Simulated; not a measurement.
# The vacancy V_N in AlN (F-43m) at charge +3, part 2 of 2

One charge state (+3) of a vacancy in AlN (F-43m), run in a cell of 54 host atoms with 1 N taken out.

Plane-wave PAW DFT, r2SCAN; relaxation and single points of a defect supercell at fixed charge in a uniform background.

So far. Step 2 (Relaxing the atoms, r2SCAN): After 100 cycles the residual stands at 0.44, against 0.0067 at cycle 51 and a least value of 0.0019. The cap of 100 cycles in the input ended the loop.

## 4. Levels and charges at this geometry

Level of this step: plane-wave PAW DFT, r2SCAN; single point of a charged defect supercell on the structure relaxed with r2SCAN; PAW set soft_1.

The relaxed structure is kept and the sampling changed to a 2×2×2 shifted mesh. This run also reports how far each state near the gap is spread.

The sampling is now a 2×2×2 shifted mesh.

The input, qp3.point/input.yaml:

```yaml
crystal:
  checkpoint: "../qp3.relax_smeared.run"
  host: checkpoint
total_charge: 3
basis:
  ecutwfc: 500
  xc_grid: 2
hamiltonian:
  xc: r2scan
  pseudopotentials: { kind: paw, paw: { folder: soft_1 } }
kpoints:
  mp_grid: { grid: [2, 2, 2], shift: [0.5, 0.5, 0.5] }
scf:
  occupations: { method: fermi_dirac, width: 0.01 }
  max_iter: 100
output:
  forces: true
  eigenvalues: true
  charged_corrections:
    epsilon: 4.64
    static_epsilon: 8.51
    defect_position: [0.416667, 0.416667, 0.416667]
  eigenstates: { localisation: true }
  populations: true
checkpoint:
  read: "../qp3.relax_smeared.run"
  write: "../qp3.point.run"
  compress: false
  write_wavefunctions: false
  write_every: 100000
```

Run with:

```bash
$ dft run input.yaml --threads 4 --pin off --max-ram 7536MiB --backend cpu --events-out ev --progress --plain --runs-dir out
```

Numbers of over 12 decimals in the logs are rounded to 6 here.

The program printed:

```text
[...]
crystal.checkpoint: the structure is that of <dir>, a `relax` run, at its step 10: its result, under r2scan at a charge of 3 e; 53 atoms read, 0 with a starting moment; crystal.structure_sha256 for this input is
[...]
Crystal: 53 atoms, lattice volume = 513.928 Å³
Basis set: ecut = 500 eV, 13107 PW (Γ), exchange–correlation on 144×144×144 points (8 copies of the dense FFT grid, shifted against one another)
Bands: 157, of which v1, the nominal top of the filled ones, is band 104 counted from 1 (103 counted from 0)
Symmetry: 1 space group operations
[...]
k-points: 4 of 8 (time reversal used)
[...]
SCF iter   7: F=-24701.513580 eV  HF=-24701.513580 eV  |F-HF|=1.48e-9  |Δ(HF+E_count)|=   4.99e-8  Δρ=2.20e-6  dr2=2.74e-8  dr2_τ=1.93e-9  ethr=4.81e-11  ⟨swp⟩=14.5  Hψ=3629  notcnv=0
SCF 1 converged in 7 iterations: F = -24701.513580 eV  dr2 = 2.74e-8
[...]
SCF converged after 7 iterations
Free energy (F): -24701.513580 eV
[...]
Internal energy: -24701.513580 eV  (E = F + TS)
E sigma→0 (E₀):  -24701.513580 eV
Fermi energy:    8.235821 eV
[...]
--- Forces (eV/Å), atoms counted from 1 ---
  atom   1  Al     0.03077535     0.03572281     0.02900994
  atom   2  N     -0.06450893    -0.06361615    -0.06177344
  [... 7 atoms left out ...]
  atom  10  N      0.05131914    -0.07090352    -0.07015842
  [... 1 atom left out ...]
  atom  12  N     -0.04008890    -0.08080659    -0.02769467
  [... 3 atoms left out ...]
  atom  16  N     -0.03902610    -0.02959255    -0.07978544
  [... 5 atoms left out ...]
  atom  22  N     -0.06938869     0.04956220    -0.06908253
  [... 1 atom left out ...]
  atom  24  N     -0.07928134    -0.04097710    -0.02641328
  [... 1 atom left out ...]
  atom  26  N     -0.07092142    -0.07275971     0.05211805
  atom  27  Al     0.04708647     0.04511487     0.04542340
  atom  28  Al     0.03735420     0.03577928     0.12228812
  [... 3 atoms left out ...]
  atom  32  Al     0.03759439     0.12290376     0.03722557
  [... 11 atoms left out ...]
  atom  44  Al     0.12402707     0.03561849     0.03797975
  [... 9 atoms left out ...]
  max |Σ_I F_I| component: 7.94e-3 eV/Å
--- Charged-cell corrections in eV (Makov–Payne, q = +3.000 e, ε = 4.640 of the electrons, 8.510 with the ions) ---
[...]
E_corr1          = +5.035607  (monopole, q²α_M/2εL)
  F Makov-Payne    = n/a  (the rows are of the electrons' constant alone; dft place-levels tells what screens the charge)
[...]
--- Band table (eV) ---
[...]
[... further k-points left out ...]
--- Löwdin populations: 53 sites ---
  site symbol       q [e]
     0     Al      1.8227
     1      N      6.0419
  [... 7 atoms left out ...]
     9      N      6.0429
  [... 1 atom left out ...]
    11      N      6.0441
  [... 3 atoms left out ...]
    15      N      6.0442
  [... 5 atoms left out ...]
    21      N      6.0430
  [... 1 atom left out ...]
    23      N      6.0441
  [... 1 atom left out ...]
    25      N      6.0429
    26     Al      1.8022
    27     Al      1.8013
  [... 3 atoms left out ...]
    31     Al      1.8012
  [... 11 atoms left out ...]
    43     Al      1.8012
  [... 9 atoms left out ...]
  spilling = 0.008004 (of n_electrons = 208.000000)
```

Elapsed: 35 s, on 4 threads of Arm Neoverse V2, shared host; peak memory 2.2 GiB.

Under r2SCAN at a 2×2×2 shifted mesh the largest force component on this structure is 0.12 eV/Å, so it isn't at rest in these settings.

From eigenstates.tsv, first k-point; energies on the run's zero. The participation number counts the atoms that a state is spread over, of 53; bands count from 0.

```csv
spin,band,energy (eV),occupation,participation,largest share on,share
both,98,7.210,2.00,21.4,N6,0.11
both,99,7.210,2.00,21.4,N14,0.12
both,100,7.308,2.00,22.5,N4,0.08
both,101,7.309,2.00,22.5,N8,0.09
both,102,7.575,2.00,21.0,N51,0.09
both,103,7.575,2.00,21.0,N47,0.09
both,104,8.889,0.00,10.4,Al28,0.15
both,105,12.520,0.00,29.9,Al27,0.11
both,106,12.730,0.00,35.0,Al28,0.08
both,107,12.730,0.00,35.0,Al32,0.07
both,108,12.818,0.00,23.5,Al27,0.14
```

Under r2SCAN at the first k-point of a 2×2×2 shifted mesh, the highest filled state is spread over 21 of 53 atoms, and the lowest empty one, 1.31 eV above it, is spread over 10 of 53 atoms.

Löwdin populations of the atoms near the centre, and their excess over far atoms of the same element, which can also hold differences between inequivalent host sites (the log counts sites from 0):

```csv
atom,distance from the centre (Å),electrons,excess
Al28,2.14,1.801,-0.024
Al27,2.15,1.802,-0.023
Al32,2.15,1.801,-0.024
Al44,2.15,1.801,-0.024
N10,2.98,6.043,-0.015
N22,2.98,6.043,-0.014
N26,2.98,6.043,-0.015
N12,2.98,6.044,-0.013
```

From the caveats of place-levels on the r2SCAN run of this state at a 2×2×2 shifted mesh, each cut to its opening words:

- charge +3: it parts from the run that its charge is read beside by 3 carriers, of which the mean alone is read, by its potential at epsilon 4.64, taken for that of held [...]
- charge +3: its alignment with the host at atomic sites is doubtful: the mean over the far sites moves by -0.5110 eV from their farther parts to their nearer, more than [...]
- charge +3: its displacements don't fall off away from the defect: farther atoms stand 0.011 Å off the host's places

## 5. Outcome

```yaml
charge: +3
total_moment: none, the run has no spin polarisation
energy_gained_in_the_first_finished_relaxation_of_this_state_as_set_up: 2.67 eV, from the randomly displaced start
largest_displacement_from_the_ideal_sites: 0.32 Å
atoms_nearest_to_the_centre: Al 2.14, Al 2.15, Al 2.15, Al 2.15, N 2.98, N 2.98, N 2.98, N 2.98, N 2.98, N 2.99, N 2.99, N 2.99, N 2.99, N 2.99 Å
highest_filled_state_at_the_first_k_point: spread over 21 of 53 atoms
lowest_empty_state_at_the_first_k_point: 1.31 eV above it, spread over 10 of 53 atoms
```

In words: At charge +3 the cell relaxes by 2.67 eV from its start (a figure that depends in part on that start) in its first finished relaxation; after the last one (r2SCAN) atoms stand up to 0.32 Å from the ideal sites; at the first k-point the highest filled state is spread over 21 of 53 atoms and the lowest empty one lies 1.31 eV above it. place-levels (r2SCAN) holds charge +3 at 0 μB (lowest) and 2 μB (0.36 eV over the lowest), and puts (+3/+2) at -0.69 eV above the valence top, with a gap of 3.99 eV. The energy fell by 2.667 eV from the randomly displaced start; against the sites as typed, Al27 ends farthest off, by 0.32 Å, once the mean shift is taken out. Against a neutral run at the same places, place-levels reads the difference in charge as narrow (1.16 Å where it is widest against the cell, wide from 1.27 Å); the carrier so read can be that of either run. Fixed occupations did not converge here, and a width of 0.01 eV did. What this leaves open: the images are only 9.0 Å apart; r2SCAN makes the gap too small and tends to spread out bound carriers; force components of up to 0.12 eV/Å remain in a run at the final settings.

[Logs are printed without paths, hosts, clocks, repeated set-up lines and the standing remarks that a program may print on its own settings, such as how far it seeks lower states.]

[Hosts, paths, dates, database ids (printed as entryN), source tags and the programs' standing remarks are cut or masked in the printed files.]

[A defect's name tells the site on which it was built; relaxed atoms can leave that site.]

[For some hosts the program warned that the k-mesh of the response run may be too coarse for force constants and the static dielectric constant; such warnings are not shown here.]
